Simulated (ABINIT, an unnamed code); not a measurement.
# CsBr (Pm-3m): Bethe-Salpeter spectra with ABINIT, part 2 of 4

Wanted: excitons and ε₂ of CsBr (Pm-3m), with cost.

ABINIT 10.8.3.22 (patched build) and the unnamed code; PBE and many-body steps on it, plane waves. Known limits of the many-body steps: not at the basis limit; no spin-orbit coupling; coarse k mesh; bindings not settled in the k mesh.

So far. Step 4 (Self-energy, 2×2×2 mesh, 46 bands, screening to 98 eV): The gap on the mesh goes from 4.53 eV to 6.25 eV, a correction of +1.72 eV. Step 5 (Excitons): The lowest state lies at 4.941 eV, 1.308 eV under the direct gap.

The database entry behind the starting cell differs from later determinations by our own check (0.1 to 0.3 % short, probably kX units), so it need not match the best structure at ambient conditions.

**6. Triplet (no exchange term)**

Level of this step: Bethe-Salpeter equation on PBE with a scissors shift, plane waves, norm-conserving pseudopotentials (ABINIT).

run.abi reads:

```
acell 3*1.0 Angstrom
rprim 
  4.286000000000 0.000000000000 0.000000000000
  0.000000000000 4.286000000000 0.000000000000
  0.000000000000 0.000000000000 4.286000000000
ntypat 2
znucl 55 35
natom 2
typat 1 2
xred 
  0.000000000000 0.000000000000 0.000000000000
  0.500000000000 0.500000000000 0.500000000000
pp_dirpath "pseudos"
pseudos "Cs.upf, Br.upf"
ecut 19
ngkpt 2 2 2
nshiftk 1
shiftk 0 0 0
kptopt 1
chksymbreak 0
istwfk *1
occopt 1
irdwfk 1
optdriver 99
bs_calctype 1
mbpt_sciss 1.722 eV
bs_loband 6
nband 12
bs_exchange_term 0
bs_coulomb_term 11
bs_coupling 0
bs_algorithm 1
bs_freq_mesh 0 10 0.1 eV
zcut 0.15 eV
ecuteps 3.6
ecutwfn 12
inclvkb 2
irdscr 1
indata_prefix "in"
outdata_prefix "out"
tmpdata_prefix "tmp"
```

Command:

```sh
$ abinit run.abi > log
```

Numbers of over 12 decimals in the logs are rounded to 6 here.

What it wrote:

```text
.Version 10.8.3.22 of ABINIT. v10.8.2 released Aug 2026.

 Symmetries : space group Pm -3 m (#221); Bravais cP (primitive cubic)
[... echo of the input left out ...]
== DATASET  1 ==================================================================
-   mpi_nproc: 1, omp_nthreads: -1 (-1 if OMP is not activated)

--- !DatasetInfo
iteration_state: {dtset: 1, }
dimensions: {natom: 2, nkpt: 4, mband: 12, nsppol: 1, nspinor: 1, nspden: 1, mpw: 1064, }
cutoff_energies: {ecut:  12.0, pawecutdg:  -1.0, }
electrons: {nelect:   1.60000000E+01, charge:   0.00000000E+00, occopt:   1.00000000E+00, tsmear:   1.00000000E-02, }

 Exciton: Calculation of dielectric properties by solving the Bethe-Salpeter equation
 in frequency domain and reciprocal space on a transitions basis set.
 Based on a program developed by L. Reining, V. Olevano, F. Sottile,
 S. Albrecht, and G. Onida. Incorporated in ABINIT by M. Giantomassi.

.Using double precision arithmetic ; gwpc =  8

[... cell and pseudopotentials left out ...]
--------------------------------------------------------------------------------

 ==== K-mesh for the wavefunctions ====
 Number of points in the irreducible wedge :     4
[... list of points left out ...]
 Together with 48 symmetry operations and time-reversal symmetry
 yields     8 points in the full Brillouin Zone.

 ==== Q-mesh for the screening function ====
 Number of points in the irreducible wedge :     4
[... list of points left out ...]
 Together with 48 symmetry operations and time-reversal symmetry
 yields     8 points in the full Brillouin Zone.

 vcoul_init : cutoff-mode = AUXILIARY_FUNCTION
 q-points for optical limit:   1
     1)      0.000010    0.000020    0.000030
 setmesh: FFT mesh size selected  =    20x   20x   20
[...]
average of density, n =  0.030111
 r_s =    1.9940
 omega_plasma =   16.7385 [eV]

. Writing resonant excitonic Hamiltonian on file out_BSR; file size=   0.00 [Gb].
 Direct diagonalization of the resonant excitonic Hamiltonian, Matrix size= 96
. Using LAPACK sequential version.
 Excitonic eigenvalues in eV up to n=   32
   4.82215   4.82232   4.82276   5.31562   5.31566   5.31579   5.37252   5.37254
   5.37313   5.77992   5.80613   5.80943   5.96864   5.96877   5.96895   6.27644
   6.28084   6.29111   6.30476   6.30865   6.31468   6.50252   6.50266   6.50277
   6.62424   6.62462   6.62471   6.65016   6.65018   6.65026   6.71753   6.71760

 First excitonic eigenvalue=    4.82 [eV]
 Last  excitonic eigenvalue=   10.85 [eV]

 GW  direct gap       6.25  0.00 [eV]
 EXC direct gap       4.82  0.00 [eV]
 EXC binding energy   1.43  0.00 [eV]

 Excitonic eigenvalues up to the GW energy gap [eV]
  1 (  4.82  0.00)
  2 (  4.82  0.00)
  3 (  4.82  0.00)
[...]
14 (  5.97  0.00)
 15 (  5.97  0.00)

 Macroscopic dielectric function:
 omega [eV] <KS_RPA_nlf>  <GW_RPA_nlf>  <BSE>
   0.0000   2.9067   0.0000   2.4829   0.0000   3.0252   0.0000
   0.1000   2.9073   0.0017   2.4831   0.0008   3.0259   0.0020
   0.2000   2.9090   0.0034   2.4839   0.0015   3.0278   0.0040
[...]
0.8000   2.9435   0.0142   2.4991   0.0062   3.0681   0.0165
   0.9000   2.9535   0.0161   2.5034   0.0070   3.0799   0.0188

 Writing KS-RPA macroscopic dielectric function without local fields to file: out_RPA_NLF_MDF
 Writing GW-RPA macroscopic dielectric function without local fields to file: out_GW_NLF_MDF
 Writing EXC Macroscopic dielectric function to file: out_EXC_MDF

== END DATASET(S) ==============================================================
================================================================================

 -outvars: echo values of variables after computation  --------
           etotal      0.0000000000E+00
            nband          12
             nkpt           4
          spgroup         221
 [... the other variables as echoed above ...]

 Calculation completed.
```

The lowest triplet lies at 4.822 eV; without spin-orbit coupling triplets are dark, so no spectrum is read.

**7. Beyond Tamm-Dancoff**

run.abi, as its differences from that of step 6:

```diff
@@ -28,5 +28,5 @@
 nband 12
-bs_exchange_term 0
+bs_exchange_term 1
 bs_coulomb_term 11
-bs_coupling 0
+bs_coupling 1
 bs_algorithm 1
```

Command:

```sh
$ abinit run.abi > log
```

What it wrote:

```text
.Version 10.8.3.22 of ABINIT. v10.8.2 released Aug 2026.

 Symmetries : space group Pm -3 m (#221); Bravais cP (primitive cubic)
[... echo of the input left out ...]
== DATASET  1 ==================================================================
-   mpi_nproc: 1, omp_nthreads: -1 (-1 if OMP is not activated)

--- !DatasetInfo
iteration_state: {dtset: 1, }
dimensions: {natom: 2, nkpt: 4, mband: 12, nsppol: 1, nspinor: 1, nspden: 1, mpw: 1064, }
cutoff_energies: {ecut:  12.0, pawecutdg:  -1.0, }
electrons: {nelect:   1.60000000E+01, charge:   0.00000000E+00, occopt:   1.00000000E+00, tsmear:   1.00000000E-02, }

 Exciton: Calculation of dielectric properties by solving the Bethe-Salpeter equation
 in frequency domain and reciprocal space on a transitions basis set.
 Based on a program developed by L. Reining, V. Olevano, F. Sottile,
 S. Albrecht, and G. Onida. Incorporated in ABINIT by M. Giantomassi.

.Using double precision arithmetic ; gwpc =  8

[... cell and pseudopotentials left out ...]
--------------------------------------------------------------------------------

 ==== K-mesh for the wavefunctions ====
 Number of points in the irreducible wedge :     4
[... list of points left out ...]
 Together with 48 symmetry operations and time-reversal symmetry
 yields     8 points in the full Brillouin Zone.

 ==== Q-mesh for the screening function ====
 Number of points in the irreducible wedge :     4
[... list of points left out ...]
 Together with 48 symmetry operations and time-reversal symmetry
 yields     8 points in the full Brillouin Zone.

 vcoul_init : cutoff-mode = AUXILIARY_FUNCTION
 q-points for optical limit:   1
     1)      0.000010    0.000020    0.000030
 setmesh: FFT mesh size selected  =    20x   20x   20
[...]
q = (  0.000000  0.000000  1.289054) [r.l.u.]
 q = (  1.289054  0.000000  0.000000) [r.l.u.]
 q = (  0.000000  1.289054  0.000000) [r.l.u.]
 q = (  0.000000  0.000000  1.289054) [r.l.u.]
 Number of electrons calculated from density =   15.9983; Expected =   16.0000
 average of density, n =  0.030111
 r_s =    1.9940
 omega_plasma =   16.7385 [eV]

. Writing resonant excitonic Hamiltonian on file out_BSR; file size=   0.00 [Gb].
. Writing coupling excitonic Hamiltonian on file out_BSC; file size=   0.00 [Gb].
. Direct diagonalization of the full excitonic Hamiltonian, Matrix size= 192
. Using LAPACK sequential version to solve FHv = ev with H positive definite.
 First excitonic eigenvalue:    4.94 [eV].
 Last  excitonic eigenvalue:   10.95 [eV].

 GW  direct gap       6.25  0.00 [eV]
 EXC direct gap       4.94  0.00 [eV]
 EXC binding energy   1.31  0.00 [eV]

 Excitonic eigenvalues up to the GW energy gap [eV]
 97 (  4.94  0.00)
 98 (  4.94  0.00)
 99 (  4.94  0.00)
[...]
110 (  6.02  0.00)
111 (  6.02  0.00)

 Macroscopic dielectric function:
 omega [eV] <KS_RPA_nlf>  <GW_RPA_nlf>  <BSE>
   0.0000   2.9067   0.0000   2.4829   0.0000   2.7764  -0.0000
   0.1000   2.9073   0.0017   2.4831   0.0008   2.7769   0.0015
   0.2000   2.9090   0.0034   2.4839   0.0015   2.7785   0.0031
[...]
0.8000   2.9435   0.0142   2.4991   0.0062   2.8099   0.0129
   0.9000   2.9535   0.0161   2.5034   0.0070   2.8190   0.0147

 Writing KS-RPA macroscopic dielectric function without local fields to file: out_RPA_NLF_MDF
 Writing GW-RPA macroscopic dielectric function without local fields to file: out_GW_NLF_MDF
 Writing EXC Macroscopic dielectric function to file: out_EXC_MDF

== END DATASET(S) ==============================================================
================================================================================

 -outvars: echo values of variables after computation  --------
           etotal      0.0000000000E+00
            nband          12
             nkpt           4
          spgroup         221
 [... the other variables as echoed above ...]

 Calculation completed.
```

Numbers from this step:

* direct gap of the transition levels: 6.249 eV
* transitions in the window: 96
* lowest state: 4.94 eV
* binding of the lowest state below the direct gap: 1.309 eV
* Coulomb term of one mesh cell: 1.414 eV

The binding is 0.93 times the screened Coulomb term of one mesh cell (1.41 eV), so it is not shown settled.

The lowest state lies at 4.940 eV, 1.309 eV under the direct gap.

The ε₂ has structure finer than the step of the table below, so its rows give means over 0.5 eV, whole bins alone (the curve runs from 0 to 10 eV). Peaks (eV: height): BSE 4.90: 11.0, 6.00: 4.90, 6.40: 6.16, 8.40: 6.15, 8.90: 5.17; no electron-hole interaction 6.30: 5.73, 7.20: 7.60, 9.00: 3.93, 9.60: 7.75; Kohn-Sham, no shift 4.50: 6.02, 5.50: 8.04, 7.30: 3.76, 7.90: 7.54, 8.40: 6.12.

Mean over the three Cartesian directions of q; broadening 0.15 eV; transition window only. Limits: finite bands, cutoff and mesh; no spin-orbit coupling; coarse k mesh; exciton not shown settled in the k mesh. The ε₂ by photon energy; means over each step:

```
photon energy (eV)      BSE  no electron-hole interaction  Kohn-Sham, no shift
               0.5  0.00787                       0.00382              0.00865
               1.0   0.0166                       0.00784               0.0183
               1.5   0.0272                        0.0123               0.0301
               2.0   0.0416                        0.0177               0.0465
               2.5   0.0631                        0.0244               0.0718
               3.0   0.0997                        0.0332                0.118
               3.5    0.175                        0.0458                0.228
               4.0    0.387                        0.0652                0.741
               4.5     1.82                        0.0988                 4.03
               5.0     7.32                         0.169                 2.88
               5.5     2.98                         0.393                 5.79
               6.0     3.71                          2.51                 4.41
               6.5     4.01                          3.75                 1.08
               7.0    0.808                          4.01                 1.82
               7.5    0.960                          5.96                 3.48
               8.0     2.23                          2.08                 5.85
               8.5     4.61                         0.983                 3.77
               9.0     3.18                          2.89                 1.09
               9.5    0.923                          5.60                0.447
```

**8. RPA with local fields (no direct term)**

run.abi, as its differences from that of step 7:

```diff
@@ -27,8 +27,8 @@
 bs_loband 6
-nband 12
+nband 14
 bs_exchange_term 1
-bs_coulomb_term 11
-bs_coupling 1
-bs_algorithm 1
-bs_freq_mesh 0 10 0.1 eV
+bs_coulomb_term 0
+bs_coupling 0
+bs_algorithm 2
+bs_freq_mesh 0 12 0.1 eV
 zcut 0.15 eV
@@ -38,2 +38,4 @@
 irdscr 1
+bs_haydock_niter 300
+bs_haydock_tol -0.02 0
 indata_prefix "in"
```

Command:

```sh
$ abinit run.abi > log
```

What it wrote:

```text
.Version 10.8.3.22 of ABINIT. v10.8.2 released Aug 2026.

 Symmetries : space group Pm -3 m (#221); Bravais cP (primitive cubic)
[... echo of the input left out ...]
== DATASET  1 ==================================================================
-   mpi_nproc: 1, omp_nthreads: -1 (-1 if OMP is not activated)

--- !DatasetInfo
iteration_state: {dtset: 1, }
dimensions: {natom: 2, nkpt: 4, mband: 14, nsppol: 1, nspinor: 1, nspden: 1, mpw: 1064, }
cutoff_energies: {ecut:  12.0, pawecutdg:  -1.0, }
[...]
0.1000   2.9942   0.0017   2.5567   0.0008   2.4559   0.0007
   0.2000   2.9959   0.0035   2.5575   0.0015   2.4566   0.0013
[...]
0.8000   3.0310   0.0144   2.5730   0.0063   2.4698   0.0053
   0.9000   3.0412   0.0164   2.5775   0.0071   2.4735   0.0060

== END DATASET(S) ==============================================================
================================================================================

 -outvars: echo values of variables after computation  --------
           etotal      0.0000000000E+00
            nband          14
             nkpt           4
          spgroup         221
 [... the other variables as echoed above ...]

 Calculation completed.
```

Numbers from this step:

| Quantity | Value |
| --- | --- |
| direct gap of the transition levels | 6.249 eV |
| transitions in the window | 144 |

The ε₂ has structure finer than the step of the table below, so its rows give means over 0.5 eV, whole bins alone (the curve runs from 0 to 11.9 eV). Peaks (eV: height): BSE 6.30: 5.24, 7.30: 6.33, 7.70: 6.20, 9.80: 6.49, 10.40: 6.89, 11.00: 5.64; no electron-hole interaction 6.30: 5.74, 7.20: 7.60, 9.00: 3.94, 9.60: 7.77, 10.10: 6.14, 10.90: 2.93; Kohn-Sham, no shift 4.50: 6.02, 5.50: 8.04, 7.30: 3.77, 7.90: 7.57, 8.40: 6.19, 9.10: 2.89, 10.30: 1.55.

Mean over the three Cartesian directions of q; broadening 0.15 eV; transition window only. Limits: finite bands, cutoff and mesh; no spin-orbit coupling; coarse k mesh. Table of ε₂ by photon energy; means over each step:

```
photon energy (eV)      BSE  no electron-hole interaction  Kohn-Sham, no shift
               0.5  0.00330                       0.00390              0.00883
               1.0  0.00675                       0.00802               0.0186
               1.5   0.0106                        0.0126               0.0306
               2.0   0.0151                        0.0180               0.0471
               2.5   0.0207                        0.0248               0.0726
               3.0   0.0280                        0.0338                0.119
               3.5   0.0382                        0.0465                0.229
               4.0   0.0536                        0.0661                0.742
               4.5   0.0796                        0.0999                 4.04
               5.0    0.133                         0.171                 2.88
               5.5    0.292                         0.395                 5.80
               6.0     1.72                          2.51                 4.42
               6.5     3.07                          3.75                 1.08
               7.0     2.60                          4.02                 1.83
               7.5     5.23                          5.96                 3.50
               8.0     2.69                          2.09                 5.89
               8.5    0.659                         0.992                 3.89
               9.0     1.25                          2.90                 2.03
               9.5     2.99                          5.62                0.889
              10.0     4.72                          4.87                0.588
              10.5     4.49                          2.00                0.881
              11.0     3.73                          1.79                0.161
              11.5    0.943                         0.452               0.0786
```

**9. Dielectric constant by perturbation theory**

This step: unnamed code; DFT, PBE, linear response to an electric field, plane waves, PAW.

The response to a uniform field gives ε∞, a yardstick for the screening that GW builds on its mesh.

input.yaml reads:

```yaml
crystal:
  lattice:
    - [4.286, 0.0, 0.0]
    - [0.0, 4.286, 0.0]
    - [0.0, 0.0, 4.286]
  atoms:
    - { symbol: Cs, position: [0.0, 0.0, 0.0] }
    - { symbol: Br, position: [0.5, 0.5, 0.5] }
kpoints:
  mp_grid: { grid: [6, 6, 6] }
hamiltonian:
  xc: pbe
scf:
  occupations: { method: fixed }
dielectric: {}
```

Command:

```sh
$ dft run input.yaml --threads 1 --pin off --max-ram 1382MiB --backend cpu --events-out ev --progress --plain --runs-dir out
```

What it wrote:

```text
Engine: dft, aarch64-unknown-linux-gnu
Pseudopotentials: kind: paw
Pseudopotential: Cs, paw, valence charge 9, recommended cutoff 420 eV (normal), Cs.paw
Pseudopotential: Br, paw, valence charge 7, recommended cutoff 420 eV (normal), Br.paw
Functional definition: PBE
  parameter kappa = 0.804
  parameter beta = 0.066725
  exchange = pbe_x(kappa = kappa, mu = beta*pi^2/3)
  correlation = pbe_c(beta = beta)
[...]
site 0:
         1.32501    0.00000    0.00000
        -0.00000    1.32501   -0.00000
         0.00000    0.00000    1.32501
    site 1:
        -1.32501   -0.00000    0.00000
         0.00000   -1.32501    0.00000
         0.00000   -0.00000   -1.32501
  Z* charge neutrality: 1.315e-3 e pre-enforcement
  solved inside a basis spanned on kpoints, on 6×6×6 k-points, its susceptibility summed on 10×10×10: ε∞ is read to err by 7.0e-3, Z* by 1.0e-2 e (field_mesh: kpoints solves on kpoints); Z* is corrected for what the basis lacks
[key lines of the parts left out:]
SCF converged after 7 iterations
Free energy (F): -8457.464882 eV
Fermi energy:    3.098111 eV
```

Run time: 34 s. Hardware: 1 thread; peak memory 0.43 GiB.

The field response gives a mean ε∞ of 3.07, which the model screening below takes as its input.

[end of part 2 of 4]

[Paths, hosts, dates, memory and timing lines, banners, echoed tables and standing remarks are left out of the program output.]

[Logs are printed without paths, hosts, clocks, repeated set-up lines and the standing remarks that a program may print on its own settings, such as how far it seeks lower states.]

[Runs of the session that timed out or met a known fault of the program may be left out.]

[Hosts, paths, dates, database ids (printed as entryN), source tags and the programs' standing remarks are cut or masked in the printed files.]

[G0W0 gaps are taken among the corrected bands and points alone; a level outside them can change the order at an edge.]

[Where the unnamed code stands beside ABINIT at settings called matched, ABINIT's density can come from a denser mesh and the files from another edition; pairs whose starting gaps differed by over 0.03 eV were left out, so agreement reads better than it is.]
